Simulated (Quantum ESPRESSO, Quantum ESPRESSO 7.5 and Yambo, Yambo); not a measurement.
## A GW chain in Yambo: CaS (Oldhamite)

Aim: the G0W0 gap of CaS (Oldhamite) on PBE, step by step.

Program: Quantum ESPRESSO 7.5 and Yambo 5.3.0. Level of theory: PBE and many-body steps on it, plane waves. Results are calculated unless marked as measured.

The database entry behind the starting cell differs from later determinations by our own check (0.1 to 0.3 % short, probably kX units), so it need not match the best structure at ambient conditions.

**1. Starting point**

Symmetry: Fm-3m, No. 225, cubic system. Conventional cell: a = 5.686 Å, b = 5.686 Å, c = 5.686 Å, α = 90.00°, β = 90.00°, γ = 90.00°. Nearest to Ca lie 6 S at 2.84 Å. S has 6 Ca at 2.84 Å nearest. Farther neighbours and most contacts between anions are not listed.

The cell and positions come from the Crystallography Open Database and are kept as given unless a step says otherwise.

**2. Ground state**

This step: Quantum ESPRESSO 7.5; DFT, PBE, plane waves, norm-conserving pseudopotentials.

The ground-state density comes first.

Contents of pw.in:

```
&control
  calculation = 'scf'
  prefix = 'x'
  outdir = 'o'
  pseudo_dir = 'pseudo'
/
&system
  ibrav = 0
  nat = 2
  ntyp = 2
  ecutwfc = 56.0
  nbnd = 13
  force_symmorphic = .true.
/
&electrons
  conv_thr = 1e-10
  electron_maxstep = 80
  mixing_beta = 0.5
/
ATOMIC_SPECIES
  Ca 40.078 Ca.upf
  S 32.06 S.upf
CELL_PARAMETERS angstrom
  -0.0000000000 2.8430000000 2.8430000000
  2.8430000000 0.0000000000 2.8430000000
  2.8430000000 2.8430000000 0.0000000000
ATOMIC_POSITIONS crystal
  Ca 0.0000000000 0.0000000000 0.0000000000
  S 0.5000000000 0.5000000000 0.5000000000
K_POINTS automatic
  6 6 6 0 0 0
```

Started as:

```bash
OMP_NUM_THREADS=1 mpirun -n 4 pw.x -nk 4 -in pw.in > pw.out
```

What it wrote:

```text
Program PWSCF v.7.5 starts

     This program is part of the open-source Quantum ESPRESSO suite
     for quantum simulation of materials; please cite
         "P. Giannozzi et al., J. Phys.:Condens. Matter 21 395502 (2009);
         "P. Giannozzi et al., J. Phys.:Condens. Matter 29 465901 (2017);
         "P. Giannozzi et al., J. Chem. Phys. 152 154105 (2020);
     in publications or presentations arising from this work. More details at
     Message from routine setup:
     using ibrav=0 with symmetry is DISCOURAGED, use correct ibrav instead

     G-vector sticks info

     bravais-lattice index     =            0
     lattice parameter (alat)  =       7.5979  a.u.
     unit-cell volume          =     310.1396 (a.u.)^3
     number of atoms/cell      =            2
     number of atomic types    =            2
     number of electrons       =        16.00
     number of Kohn-Sham states=           13
     kinetic-energy cutoff     =      56.0000  Ry
     charge density cutoff     =     224.0000  Ry
     scf convergence threshold =      1.0E-10
     mixing beta               =       0.5000
     number of iterations used =            8  plain     mixing
     Exchange-correlation= PBE
                           (   1   4   3   4   0   0   0)

     celldm(1)=   7.597850  celldm(2)=   0.000000  celldm(3)=   0.000000
     celldm(4)=   0.000000  celldm(5)=   0.000000  celldm(6)=   0.000000

     crystal axes: (cart. coord. in units of alat)
               a(1) = (  -0.000000   0.707107   0.707107 )
               a(2) = (   0.707107   0.000000   0.707107 )
               a(3) = (   0.707107   0.707107   0.000000 )

     reciprocal axes: (cart. coord. in units 2 pi/alat)
               b(1) = ( -0.707107  0.707107  0.707107 )
               b(2) = (  0.707107 -0.707107  0.707107 )
               b(3) = (  0.707107  0.707107 -0.707107 )
     Pseudo is Norm-conserving + core correction, Zval = 10.0
     Generated using ONCVPSP code by D. R. Hamann
     Using radial grid of 1766 points,  6 beta functions with:
     Pseudo is Norm-conserving + core correction, Zval =  6.0
     Generated using ONCVPSP code by D. R. Hamann
     Using radial grid of 1146 points,  6 beta functions with:
     Ca               10.00    40.07800     Ca( 1.00)
     S                 6.00    32.06000     S ( 1.00)

     48 Sym. Ops., with inversion, found

   Cartesian axes

     site n.     atom                  positions (alat units)
         1        Ca     tau(   1) = (   0.0000000   0.0000000   0.0000000  )
         2        S      tau(   2) = (   0.7071068   0.7071068   0.7071068  )

     number of k points=    16
                       cart. coord. in units 2pi/alat
        k(    1) = (   0.0000000   0.0000000   0.0000000), wk =   0.0092593
        k(    2) = (   0.1178511   0.1178511  -0.1178511), wk =   0.0740741
        k(    3) = (   0.2357023   0.2357023  -0.2357023), wk =   0.0740741
        k(    4) = (  -0.3535534  -0.3535534   0.3535534), wk =   0.0370370
        k(    5) = (   0.2357023   0.0000000  -0.0000000), wk =   0.0555556
        k(    6) = (   0.3535534   0.1178511  -0.1178511), wk =   0.2222222
        k(    7) = (  -0.2357023  -0.4714045   0.4714045), wk =   0.2222222
        k(    8) = (  -0.1178511  -0.3535534   0.3535534), wk =   0.2222222
        k(    9) = (   0.0000000  -0.2357023   0.2357023), wk =   0.1111111
        k(   10) = (   0.4714045   0.0000000  -0.0000000), wk =   0.0555556
     [... 4 further rows ...]
        k(   15) = (  -0.1178511  -0.3535534   0.5892557), wk =   0.2222222
        k(   16) = (  -0.7071068   0.2357023   0.0000000), wk =   0.1111111

     Dense  grid:    17477 G-vectors     FFT dimensions: (  40,  40,  40)

     Initial potential from superposition of free atoms

     starting charge      15.9950, renormalised to      16.0000
     Starting wfcs are    9 randomized atomic wfcs +    4 random wfcs

     per-process dynamical memory:    19.1 Mb

     Self-consistent Calculation

     iteration #  1     ecut=    56.00 Ry     beta= 0.50

     Threshold (ethr) on eigenvalues was too large:
     Diagonalizing with lowered threshold

     total energy              =     -99.79978932 Ry
     estimated scf accuracy    <       0.07258616 Ry

     iteration #  2     ecut=    56.00 Ry     beta= 0.50

     total energy              =     -99.81481625 Ry
     estimated scf accuracy    <       0.00497535 Ry

     iteration #  3     ecut=    56.00 Ry     beta= 0.50

     total energy              =     -99.81598945 Ry
     estimated scf accuracy    <       0.00104418 Ry

     iteration #  4     ecut=    56.00 Ry     beta= 0.50

     total energy              =     -99.81605681 Ry
     estimated scf accuracy    <       0.00005535 Ry

     iteration #  5     ecut=    56.00 Ry     beta= 0.50

     total energy              =     -99.81607126 Ry
     estimated scf accuracy    <       0.00000612 Ry

     iteration #  6     ecut=    56.00 Ry     beta= 0.50

     total energy              =     -99.81607102 Ry
     estimated scf accuracy    <       0.00001055 Ry

     iteration #  7     ecut=    56.00 Ry     beta= 0.50

     total energy              =     -99.81607414 Ry
     estimated scf accuracy    <       0.00000083 Ry

     iteration #  8     ecut=    56.00 Ry     beta= 0.50

     total energy              =     -99.81607424 Ry
     estimated scf accuracy    <       0.00000005 Ry

     iteration #  9     ecut=    56.00 Ry     beta= 0.50

     total energy              =     -99.81607425 Ry
     estimated scf accuracy    <          1.2E-09 Ry

     iteration # 10     ecut=    56.00 Ry     beta= 0.50

     total energy              =     -99.81607425 Ry
     estimated scf accuracy    <          4.7E-10 Ry

     iteration # 11     ecut=    56.00 Ry     beta= 0.50

     End of self-consistent calculation

          k = 0.0000 0.0000 0.0000 (  2133 PWs)   bands (ev):

   -33.1249 -14.0988 -14.0988 -14.0988  -5.2458   6.0893   6.0893   6.0893
    10.2521  10.2521  10.2521  10.2720  10.8440

          k = 0.1179 0.1179-0.1179 (  2181 PWs)   bands (ev):

   -33.1226 -14.1423 -14.1022 -14.1022  -5.0593   5.0445   5.7210   5.7210
    10.2673  10.6413  10.6413  11.4965  11.5458

          k = 0.2357 0.2357-0.2357 (  2181 PWs)   bands (ev):

   -33.1168 -14.2267 -14.1088 -14.1088  -4.6546   3.5943   5.1591   5.1591
    10.6312  11.5725  11.5725  12.7799  13.0616

          k =-0.3536-0.3536 0.3536 (  2186 PWs)   bands (ev):

     [... further k-points ...]

     highest occupied, lowest unoccupied level (ev):     6.0893    8.4427

!    total energy              =     -99.81607425 Ry
     estimated scf accuracy    <          7.9E-11 Ry

     The total energy is the sum of the following terms:
     one-electron contribution =     -27.27861282 Ry
     hartree contribution      =      18.83742880 Ry
     xc contribution           =     -21.17382928 Ry
     ewald contribution        =     -70.20106095 Ry

     convergence has been achieved in  11 iterations

     XML data file, charge density, pseudopotentials, collected wavefunctions

=------------------------------------------------------------------------------=
   JOB DONE.
=------------------------------------------------------------------------------=
```

Elapsed: 3.5 s, on 4 MPI ranks of AMD EPYC 7R43, shared host; peak memory 0.24 GiB.

This step gave:

```yaml
total_energy: -1358.0669 eV
gap: 2.353 eV
k_of_the_valence_top: 0, 0, 0
k_of_the_conduction_bottom: 0, -0.5, -0.5
least_direct_gap: 3.162 eV
```

The gap is indirect, with the least direct gap 0.81 eV higher.

**3. Bands along the symmetry lines**

The cheap functional maps the bands first; the places of the edges decide which points the dearer methods must see.

Contents of pw.in:

```
&control
  calculation = 'bands'
  prefix = 'x'
  outdir = 'o'
  pseudo_dir = 'pseudo'
/
&system
  ibrav = 0
  nat = 2
  ntyp = 2
  ecutwfc = 56.0
  nbnd = 14
  force_symmorphic = .true.
/
&electrons
  conv_thr = 1e-9
  electron_maxstep = 80
  diago_full_acc = .true.
  diago_thr_init = 5e-6
/
ATOMIC_SPECIES
  Ca 40.078 Ca.upf
  S 32.06 S.upf
CELL_PARAMETERS angstrom
  -0.0000000000 2.8430000000 2.8430000000
  2.8430000000 0.0000000000 2.8430000000
  2.8430000000 2.8430000000 0.0000000000
ATOMIC_POSITIONS crystal
  Ca 0.0000000000 0.0000000000 0.0000000000
  S 0.5000000000 0.5000000000 0.5000000000
K_POINTS crystal
  50
  0.00000000 0.00000000 0.00000000 1
  0.06250000 0.00000000 0.06250000 1
  0.12500000 0.00000000 0.12500000 1
  0.18750000 0.00000000 0.18750000 1
  0.25000000 0.00000000 0.25000000 1
  0.31250000 0.00000000 0.31250000 1
  0.37500000 0.00000000 0.37500000 1
  0.43750000 0.00000000 0.43750000 1
  0.50000000 0.00000000 0.50000000 1
  0.51562500 0.03125000 0.51562500 1
  0.53125000 0.06250000 0.53125000 1
  0.54687500 0.09375000 0.54687500 1
  0.56250000 0.12500000 0.56250000 1
  0.57812500 0.15625000 0.57812500 1
  0.59375000 0.18750000 0.59375000 1
  0.60937500 0.21875000 0.60937500 1
  0.62500000 0.25000000 0.62500000 1
  0.37500000 0.37500000 0.75000000 1
  0.32812500 0.32812500 0.65625000 1
  0.28125000 0.28125000 0.56250000 1
  0.23437500 0.23437500 0.46875000 1
  0.18750000 0.18750000 0.37500000 1
  0.14062500 0.14062500 0.28125000 1
  0.09375000 0.09375000 0.18750000 1
  0.04687500 0.04687500 0.09375000 1
  0.00000000 0.00000000 0.00000000 1
  0.06250000 0.06250000 0.06250000 1
  0.12500000 0.12500000 0.12500000 1
  0.18750000 0.18750000 0.18750000 1
  0.25000000 0.25000000 0.25000000 1
  0.31250000 0.31250000 0.31250000 1
  0.37500000 0.37500000 0.37500000 1
  0.43750000 0.43750000 0.43750000 1
  0.50000000 0.50000000 0.50000000 1
  0.50000000 0.46875000 0.53125000 1
  0.50000000 0.43750000 0.56250000 1
  0.50000000 0.40625000 0.59375000 1
  0.50000000 0.37500000 0.62500000 1
  0.50000000 0.34375000 0.65625000 1
  0.50000000 0.31250000 0.68750000 1
  0.50000000 0.28125000 0.71875000 1
  0.50000000 0.25000000 0.75000000 1
  0.50000000 0.21875000 0.71875000 1
  0.50000000 0.18750000 0.68750000 1
  0.50000000 0.15625000 0.65625000 1
  0.50000000 0.12500000 0.62500000 1
  0.50000000 0.09375000 0.59375000 1
  0.50000000 0.06250000 0.56250000 1
  0.50000000 0.03125000 0.53125000 1
  0.50000000 0.00000000 0.50000000 1
```

What it wrote:

```text
[banner, memory and clock lines left out]
Program PWSCF v.7.5 starts

     Atomic positions and unit cell read from directory:
     o/x.save/

     Message from routine setup:
     using ibrav=0 with symmetry is DISCOURAGED, use correct ibrav instead

     G-vector sticks info

     bravais-lattice index     =            0
     lattice parameter (alat)  =       7.5979  a.u.
     unit-cell volume          =     310.1396 (a.u.)^3
     number of atoms/cell      =            2
     number of atomic types    =            2
     number of electrons       =        16.00
     number of Kohn-Sham states=           14
     kinetic-energy cutoff     =      56.0000  Ry
     charge density cutoff     =     224.0000  Ry
     Exchange-correlation= PBE
                           (   1   4   3   4   0   0   0)

     celldm(1)=   7.597850  celldm(2)=   0.000000  celldm(3)=   0.000000
     celldm(4)=   0.000000  celldm(5)=   0.000000  celldm(6)=   0.000000

     crystal axes: (cart. coord. in units of alat)
               a(1) = (  -0.000000   0.707107   0.707107 )
               a(2) = (   0.707107   0.000000   0.707107 )
               a(3) = (   0.707107   0.707107   0.000000 )

     reciprocal axes: (cart. coord. in units 2 pi/alat)
               b(1) = ( -0.707107  0.707107  0.707107 )
               b(2) = (  0.707107 -0.707107  0.707107 )
               b(3) = (  0.707107  0.707107 -0.707107 )
     Pseudo is Norm-conserving + core correction, Zval = 10.0
     Generated using ONCVPSP code by D. R. Hamann
     Using radial grid of 1766 points,  6 beta functions with:
     Pseudo is Norm-conserving + core correction, Zval =  6.0
     Generated using ONCVPSP code by D. R. Hamann
     Using radial grid of 1146 points,  6 beta functions with:
     Ca               10.00    40.07800     Ca( 1.00)
     S                 6.00    32.06000     S ( 1.00)

     48 Sym. Ops., with inversion, found

   Cartesian axes

     site n.     atom                  positions (alat units)
         1        Ca     tau(   1) = (   0.0000000   0.0000000   0.0000000  )
         2        S      tau(   2) = (   0.7071068   0.7071068   0.7071068  )

     number of k points=    50
                       cart. coord. in units 2pi/alat
        k(    1) = (   0.0000000   0.0000000   0.0000000), wk =   0.0400000
        k(    2) = (   0.0000000   0.0883883   0.0000000), wk =   0.0400000
        k(    3) = (   0.0000000   0.1767767   0.0000000), wk =   0.0400000
[...]
[... 38 further rows ...]
        k(   49) = (   0.0441942   0.7071068   0.0000000), wk =   0.0400000
        k(   50) = (   0.0000000   0.7071068   0.0000000), wk =   0.0400000

     Dense  grid:    17477 G-vectors     FFT dimensions: (  40,  40,  40)

     The potential is recalculated from file :
     o/x.save/charge-density

     Starting wfcs are    9 randomized atomic wfcs +    5 random wfcs

     Band Structure Calculation

     End of band structure calculation

          k = 0.0000 0.0000 0.0000 (  2133 PWs)   bands (ev):

   -33.1249 -14.0989 -14.0989 -14.0989  -5.2457   6.0894   6.0894   6.0894
    10.2521  10.2521  10.2521  10.2720  10.8440  10.8440

          k = 0.0000 0.0884 0.0000 (  2169 PWs)   bands (ev):

   -33.1249 -14.1054 -14.1008 -14.1008  -5.2091   5.8026   6.0320   6.0320
    10.1525  10.4031  10.4031  10.4581  10.8723  11.1384

          k = 0.0000 0.1768 0.0000 (  2173 PWs)   bands (ev):

   -33.1233 -14.1229 -14.1061 -14.1061  -5.1090   5.1927   5.8886   5.8886
     9.8912  10.7025  10.8148  10.8148  10.9549  12.0719

          k =-0.0000 0.2652 0.0000 (  2193 PWs)   bands (ev):

[...]
k = 0.0000 0.4419-0.0000 (  2185 PWs)   bands (ev):

[...]
k =-0.0000 0.5303 0.0000 (  2193 PWs)   bands (ev):

[...]
k = 0.0000 0.6187-0.0000 (  2200 PWs)   bands (ev):

[...]
k = 0.4640 0.4640-0.0000 (  2193 PWs)   bands (ev):

[...]
k = 0.3315 0.3315-0.0000 (  2197 PWs)   bands (ev):

[...]
k = 0.3094 0.7071-0.0000 (  2200 PWs)   bands (ev):

[...]
k = 0.2210 0.7071-0.0000 (  2196 PWs)   bands (ev):

[...]
k = 0.1768 0.7071-0.0000 (  2206 PWs)   bands (ev):

[...]
k = 0.0442 0.7071 0.0000 (  2208 PWs)   bands (ev):

   -33.1107 -14.2222 -14.1489 -14.1486  -4.6140   3.8124   5.2477   5.2490
     8.5005  11.7209  12.1888  12.8564  12.8687  12.8830

          k = 0.0000 0.7071 0.0000 (  2200 PWs)   bands (ev):

   -33.1107 -14.2229 -14.1482 -14.1482  -4.6184   3.8048   5.2803   5.2803
     8.4427  11.6895  12.1351  12.8757  12.8827  12.8827

     XML data file, pseudopotentials, collected wavefunctions
```

Run time: 3.5 s. Hardware: 4 MPI ranks; peak memory 0.23 GiB; 13 s of CPU time.

This step gave:

| Item | Value |
| --- | --- |
| gap | 2.353 eV |
| k of the valence top | 0, 0, 0 |
| k of the conduction bottom | 0.5, 0, 0.5 |
| least direct gap | 3.162 eV |

The gap is 2.353 eV, as in the run before at this level.

The electronic bands at the labelled points (eV, zero at the top of the highest filled band; v1 is the highest filled band, c1 the lowest empty one):

```tsv
point	v4	v3	v2	v1	c1	c2	c3	c4
Γ	-11.34	0.00	0.00	0.00	4.16	4.16	4.16	4.18
halfway	-10.92	-1.97	-0.53	-0.53	3.10	5.15	5.21	5.90
X	-10.71	-2.28	-0.81	-0.81	2.35	5.60	6.05	6.79
halfway	-10.68	-2.22	-1.19	-0.88	2.76	5.87	6.41	6.67
U	-10.61	-2.04	-1.87	-1.02	3.68	6.31	6.43	6.44
jump to K	-10.61	-2.04	-1.87	-1.02	3.68	6.31	6.43	6.44
halfway	-10.83	-2.10	-0.90	-0.89	4.63	4.96	5.25	5.84
Γ	-11.34	0.00	0.00	0.00	4.16	4.16	4.16	4.18
halfway	-10.95	-1.83	-0.67	-0.67	4.29	4.97	4.97	6.18
L	-10.52	-3.10	-1.16	-1.16	5.23	6.07	6.20	6.20
halfway	-10.56	-2.64	-1.50	-1.17	4.99	5.31	6.45	6.77
W	-10.59	-1.79	-1.79	-1.55	4.83	4.83	6.01	6.43
halfway	-10.65	-2.16	-1.21	-1.20	3.16	5.83	6.32	6.60
X	-10.71	-2.28	-0.81	-0.81	2.35	5.60	6.05	6.79
```

The electronic bands as a text plot (rows in eV, shown from -8.0 to 4.8 only):

```
    4.5 |++++              +    ++++++++++++++++           +
    4.0 |++++                      +++++++++                +
    3.4 |    +           ++
    2.9 |     ++++     ++                                    ++
    2.4 |         +++++                                        ++
    1.8 |
    1.3 |
    0.8 |
    0.2 |*                            **
   -0.3 | ******                 *****  ****
   -0.8 |  **   ***********   *******    ** ****              ***
   -1.4 |    *         **  ***** **        *    **************
   -1.9 |     **         ***    *           *           *****
   -2.4 |       *********  *****             **       ***    ****
   -3.0 |                                      *******
   -3.5 |
   -4.0 |
   -4.5 |
   -5.1 |
   -5.6 |
   -6.1 |
   -6.7 |
   -7.2 |
   -7.7 |
         Γ           X  U|K            Γ         L        W     X
```

[end of part 1 of 3]

[Paths, hosts, dates, memory and timing lines, banners, echoed tables and standing remarks are left out of the program output.]

[Logs are printed without paths, hosts, clocks, repeated set-up lines and the standing remarks that a program may print on its own settings, such as how far it seeks lower states.]

[Runs of the session that timed out or met a known fault of the program may be left out.]

[Hosts, paths, dates, database ids (printed as entryN), source tags and the programs' standing remarks are cut or masked in the printed files.]
